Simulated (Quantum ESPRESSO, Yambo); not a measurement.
# A GW chain in Yambo: BaO2 (I4/mmm), part 3 of 3

Aim: the G0W0 gap of BaO2 (I4/mmm) on LDA, step by step.

Quantum ESPRESSO 7.5 and Yambo 5.3.0; LDA and many-body steps on it, plane waves. Known limits of the many-body steps: not at the basis limit; no spin-orbit coupling.

So far. Step 3 (Bands along the symmetry lines): The gap is 1.905 eV, as in the run before at this level. Step 4 (Empty states on the mesh, 4×4×4 mesh, 122 bands): On this mesh the gap is 1.905 eV.

**6. Screening and self-energy, 4×4×4 mesh, 122 bands, screening to 163.3 eV**

Now the one-shot GW correction: screening in the RPA, then the self-energy of the levels asked for.

This step: G0W0 on LDA, plane waves, norm-conserving pseudopotentials.

Contents of gw1.in:

```
HF_and_locXC
gw0
dyson
ppa
em1d
rim_cut
RandQpts= 1000000
RandGvec= 1 RL
EXXRLvcs= 72 Ry
VXCRLvcs= 288 Ry
Chimod= "HARTREE"
% BndsRnXp
 1 | 122 |
%
NGsBlkXp= 12 Ry
% LongDrXp
 1 | 1 | 1 |
%
% GbndRnge
 1 | 122 |
%
DysSolver= "n"
ExtendOut
PPAPntXp= 27.21138 eV
% QPkrange
 1 | 13 | 10 | 14 |
%
```

The run is started by

```sh
> OMP_NUM_THREADS=1 mpirun -n 4 yambo -F gw1.in -J gw1 -C gw1 > gw1.log
```

What it wrote:

```text
 Yambo, version 5.3.0

 [02] CORE Variables Setup
 =========================

  [... cell, symmetries and grids as in the set-up ...]

  [02.05] Energies & Occupations
  ==============================

  [X] === General ===
  [X] Electronic Temperature                        :  0.000000  0.000000 [eV K]
  [X] Bosonic    Temperature                        :  0.000000  0.000000 [eV K]
  [X] Finite Temperature mode                       : no
  [X] El. density                                   :  0.44914E+24 [cm-3]
  [X] Fermi Level                                   :  8.601284 [eV]

  [X] === Gaps and Widths ===
  [X] Conduction Band Min                           :  1.905294 [eV]
  [X] Valence Band Max                              :  0.000000 [eV]
  [X] Filled Bands                                  :  11
  [X] Empty Bands                                   :   12  122
  [X] Direct Gap                                    :  1.905294 [eV]
  [X] Direct Gap localized at k                     :  13
  [X] Indirect Gap                                  :  1.905294 [eV]
  [X] Indirect Gap between kpts                     :  13  13
  [X] Last valence band width                       :  1.250957 [eV]
  [X] 1st conduction band width                     :  3.167096 [eV]

 [03] Transferred momenta grid and indexing
 ==========================================

 IBZ Q-points                                      :  13
 BZ  Q-points                                      :   64

 K/Q-points units:
 rlu = crystal or reduced units; cc = cartesian coordinates; iku = interal k-units

 Q [ 1]         [rlu]:  0.000000  0.000000  0.000000
 Q [ 2]         [rlu]: -0.79743E-17  0.14230E-16  0.25000
 Q [ 3]         [rlu]:  0.15949E-16 -0.28460E-16 -0.50000
 Q [ 4]         [rlu]:  0.36515E-16  0.25000     -0.36515E-16
 Q [ 5]         [rlu]:  0.36515E-16  0.25000      0.25000
 Q [ 6]         [rlu]:  0.96727E-16 -0.50000     -0.96727E-16
 Q [ 7]         [rlu]:  0.96727E-16 -0.50000      0.25000
 Q [ 8]         [rlu]:  0.250000  0.250000  0.250000
 Q [ 9]         [rlu]:  0.250000  0.250000 -0.250000
 Q [10]         [rlu]:  0.250000  0.500000 -0.500000
 Q [11]         [rlu]:  0.250000 -0.250000  0.250000
 Q [12]         [rlu]:  0.250000  0.750000 -0.500000
 Q [13]         [rlu]:  0.500000  0.500000 -0.500000

 [04] Coloumb potential Random Integration (RIM)
 ===============================================

  [04.01] RIM initialization
  ==========================

  * Diagonal components only detected *

  8 x (sBL volume)        :  0.093802 [a.u.]
  sBZ random points       :  1000000
  Points outside the sBZ  :   7993163
  RL volume               :  0.750413 [a.u.]
  Integrated volume       :  0.751055 [a.u.]

  [04.02] RIM integrals
  =====================

  Gamma point sphere radius             :  0.082418 [a.u.]
  Points outside the sphere             :   800217
  [Int_sBZ(q=0) 1/q^2]*(Vol_sBZ)^(-1/3) =:  7.759138
                                 should be <:  7.795600

  Summary of Coulomb integrals for non-metallic bands |Q|[au] RIM/Bare

  Q [1] 0.100000E-4 0.995323 * Q [9] 0.245251 1.043437
  Q [4] 0.250691 1.067829 * Q [2] 0.309221 1.067486
  Q [7] 0.394672 1.028463 * Q [10] 0.427951 1.018125
  Q [11] 0.437305 1.026518 * Q [13] 0.490502 1.010817
  Q [6] 0.501382 1.018036 * Q [5] 0.504065 1.020861
  Q [12] 0.579836 1.010323 * Q [3] 0.618443 1.014978
  Q [8] 0.665297 1.011782

 [05] Dipoles
 ============

  [05.01] Setup: observables and procedures
  =========================================

 [06] Dynamic Dielectric Matrix (PPA)
 ====================================

 [WR./gw1//ndb.pp]---------------------------------------------------------------
  Brillouin Zone Q/K grids (IBZ/BZ)                :   13   64   13   64
  RL vectors                                       :   5195 [WF]
  Coulomb cutoff potential                         : none
  Electronic Temperature                           :  0.000000 [K]
  Bosonic    Temperature                           :  0.000000 [K]
  PPA    diel. fun.  energies                      : Slater exchange(X)+Perdew & Wang(C)
  wavefunctions                                    : Slater exchange(X)+Perdew & Wang(C)
  Global Gauge                                     : length
  X matrix size                                    :  243
  X band range                                     :    1  122
  X e/h energy range                               : -1.000000 -1.000000 [eV]
  X Time ordering                                  : R
  X Hxc Kernel                                     : HARTREE
  X Drude frequency                                :  0.000000  0.000000
  X poles                                          :  100.0000 [o/o]
  RL vectors in the sum                            :   5195
  [r,Vnl] included                                 : yes
  Field direction                                  :  0.577350E-5  0.577350E-5  0.577350E-5
  BZ energy Double Grid                            : no
  BZ energy DbGd points                            : 0
  BZ Q point size factor                           : -1.000000
  X Optical Averaged directions                    : none

 [07] Local Exchange-Correlation + Non-Local Fock
 ================================================

 [VXC] Plane waves :  27291
 [EXS] Plane waves :   3401

 QP @ state[ 1 ] K range:   1  13
 QP @ state[ 1 ] b range:  10  14

 [xc] Functional : Slater exchange(X)+Perdew & Wang(C)
 [xc] LIBXC used to calculate xc functional
  PP Number of Atomic Species                      :  2
  NLCC RL compoments                               :  27291
  PP Number of Atomic Species                      :  2
  NLCC RL compoments                               :  27291

 [xc] E_xc :  -10.58808 [Ha]
      E_xc :  -21.17615 [Ry]

  Local XC kind (lXC) : Slater exchange(X)+Perdew & Wang(C)
  Non-Local XC kind (nlXC) : Hartree-Fock

  Corrections @ K [1] :  [eV]
 <10|nlXC|10> = -23.20227 -0.78846E-17 <10|lXC|10> = -17.58331  0.000000
 <11|nlXC|11> = -23.20224  0.20143E-16 <11|lXC|11> = -17.58331  0.000000
 <12|nlXC|12> = -4.738285 -0.28643E-17 <12|lXC|12> = -9.926596 -0.75527E-15
 <13|nlXC|13> = -5.223087 -0.97182E-18 <13|lXC|13> = -10.39032  0.000000
 <14|nlXC|14> = -12.93077 -0.27085E-17 <14|lXC|14> = -20.81315  0.000000

  Corrections @ K [2] :  [eV]
 <10|nlXC|10> = -21.63476  0.94562E-17 <10|lXC|10> = -16.18085  0.82607E-16
 <11|nlXC|11> = -24.93112  0.10895E-16 <11|lXC|11> = -19.27478 -0.37763E-15
 <12|nlXC|12> = -12.76566  0.20247E-17 <12|lXC|12> = -20.50330  0.000000
 <13|nlXC|13> = -5.209262  0.10183E-17 <13|lXC|13> = -10.81430 -0.37763E-15
 <14|nlXC|14> = -5.556062 -0.81121E-18 <14|lXC|14> = -10.96460  0.000000

  Corrections @ K [3] :  [eV]
[...]
Corrections @ K [4] :  [eV]
[...]
Corrections @ K [5] :  [eV]
[...]
[... 7 further k-points ...]
  Corrections @ K [13] :  [eV]
 <10|nlXC|10> = -25.58636 -0.97610E-17 <10|lXC|10> = -19.89126  0.000000
 <11|nlXC|11> = -25.58637 -0.52777E-17 <11|lXC|11> = -19.89126  0.000000
 <12|nlXC|12> = -4.496789  0.32842E-17 <12|lXC|12> = -9.382842 -0.47204E-16
 <13|nlXC|13> = -11.87562 -0.95711E-18 <13|lXC|13> = -18.93162  0.94408E-16
 <14|nlXC|14> = -5.679745  0.63285E-18 <14|lXC|14> = -11.21558 -0.23602E-16

  [07.01] Hartree-Fock occupations report
  =======================================

  [Hartree-Fock] === General ===
  [Hartree-Fock] Electronic Temperature             :  0.000000  0.000000 [eV K]
  [Hartree-Fock] Bosonic    Temperature             :  0.000000  0.000000 [eV K]
  [Hartree-Fock] Finite Temperature mode            : no
  [Hartree-Fock] El. density                        :  0.44914E+24 [cm-3]
  [Hartree-Fock] Fermi Level                        :  8.601284 [eV]

  [Hartree-Fock] === Gaps and Widths ===
  [Hartree-Fock] Conduction Band Min                :  6.791346 [eV]
  [Hartree-Fock] Valence Band Max                   : -5.695109 [eV]
  [Hartree-Fock] Filled Bands                       :  11
  [Hartree-Fock] Empty Bands                        :   12  122
  [Hartree-Fock] Direct Gap                         :  12.48646 [eV]
  [Hartree-Fock] Direct Gap localized at k          :  13
  [Hartree-Fock] Indirect Gap                       :  12.48646 [eV]
  [Hartree-Fock] Indirect Gap between kpts          :  13  13
  [Hartree-Fock] Last valence band width            :  1.119309 [eV]
  [Hartree-Fock] 1st conduction band width          :  6.018686 [eV]

 [08] Dyson equation: Newton solver
 ==================================

  [08.01] G0W0 (W PPA)
  ====================

  [  GW  ] Bands range     :    1  122
  [GW/PPA] G damping       :  0.100000 [eV]

  QP @ state[ 1 ] K range:   1  13
  QP @ state[ 1 ] b range:  10  14

   Sc/G bands                                       :    1  122
   Sc/G damping                                     :  0.100000 ev
   Sc bands terminator                              : no
   Sx RL components                                 :   3401

   QP @ state[ 1 ] K range                          :   1  13
   QP @ state[ 1 ] b range                          :  10  14
   GF energies kind                                 : Slater exchange(X)+Perdew & Wang(C)
   GF WF`s kind                                     : Slater exchange(X)+Perdew & Wang(C)
   Xs energies kind                                 : Slater exchange(X)+Perdew & Wang(C)
   Xs WF`s kind                                     : Slater exchange(X)+Perdew & Wang(C)

 [11] Game Over & Game summary
```

Numbers from this step:

```
G0W0 gap on the mesh                         : 3.783 eV
starting gap on the mesh                     : 1.905 eV
k of the valence top                         : -0.5, -0.5, -0.5
k of the conduction bottom                   : -0.5, -0.5, -0.5
least direct G0W0 gap on the computed points : 3.783 eV
Z at the valence top                         : 0.7790
Z at the conduction bottom                   : 0.8619
```

The gap on the mesh goes from 1.91 eV to 3.78 eV, a correction of +1.88 eV.

Limits: finite bands, cutoff and mesh; no spin-orbit coupling. v1 is the top filled band, c1 the lowest empty one. The levels before and after the correction (eV, zero at the valence-band top of each column):

```tsv
	conduction bottom	valence top
Kohn-Sham	1.91	0.00
G0W0	3.78	0.00
```

```tsv
	level	energy (eV)
Kohn-Sham	(-0.5 -0.5 -0.5) v2-v1	0.000
Kohn-Sham	(-0.5 -0.5 -0.5) c1	1.905
Kohn-Sham	(-0.5 -0.5 -0.5) c2	4.414
Kohn-Sham	(-0.5 -0.5 -0.5) c3	5.709
G0W0	(-0.5 -0.5 -0.5) v2-v1	0.000
G0W0	(-0.5 -0.5 -0.5) c1	3.783
G0W0	(-0.5 -0.5 -0.5) c2	7.160
G0W0	(-0.5 -0.5 -0.5) c3	7.814
```

**7. Where the time went**

Times are wall times on the hardware named with each run, good to a factor of about two.

```tsv
step	time	memory (GiB)
ground state	30 s	0.32
bands along the symmetry lines	8.8 s	0.25
empty states on the mesh	16 s	0.37
```

**8. Results**

| Property | Result |
| --- | --- |
| LDA gap | 1.91 eV, direct |
| G0W0 gap on the mesh | 3.78 eV |
| GW settings | 4×4×4 mesh, 122 bands, screening to 163.3 eV, Godby-Needs plasmon pole |
| known limits | not at the basis limit; no spin-orbit coupling |

**Reading.** G0W0 moves the gap on the mesh from 1.91 eV to 3.78 eV (+1.88 eV), with Z of 0.78 and 0.86 at the edges. The dearest step here is «screening and self-energy». Bands and cutoff are finite, so the gap is not at the basis limit. The miss can reach some tenths of an eV and take either sign; the mesh is an error of its own. The many-body steps are scalar-relativistic: spin-orbit coupling is not in them.

[Paths, hosts, dates, memory and timing lines, banners, echoed tables and standing remarks are left out of the program output.]

[Logs are printed without paths, hosts, clocks, repeated set-up lines and the standing remarks that a program may print on its own settings, such as how far it seeks lower states.]

[Runs of the session that timed out or met a known fault of the program may be left out.]

[Hosts, paths, dates, database ids (printed as entryN), source tags and the programs' standing remarks are cut or masked in the printed files.]
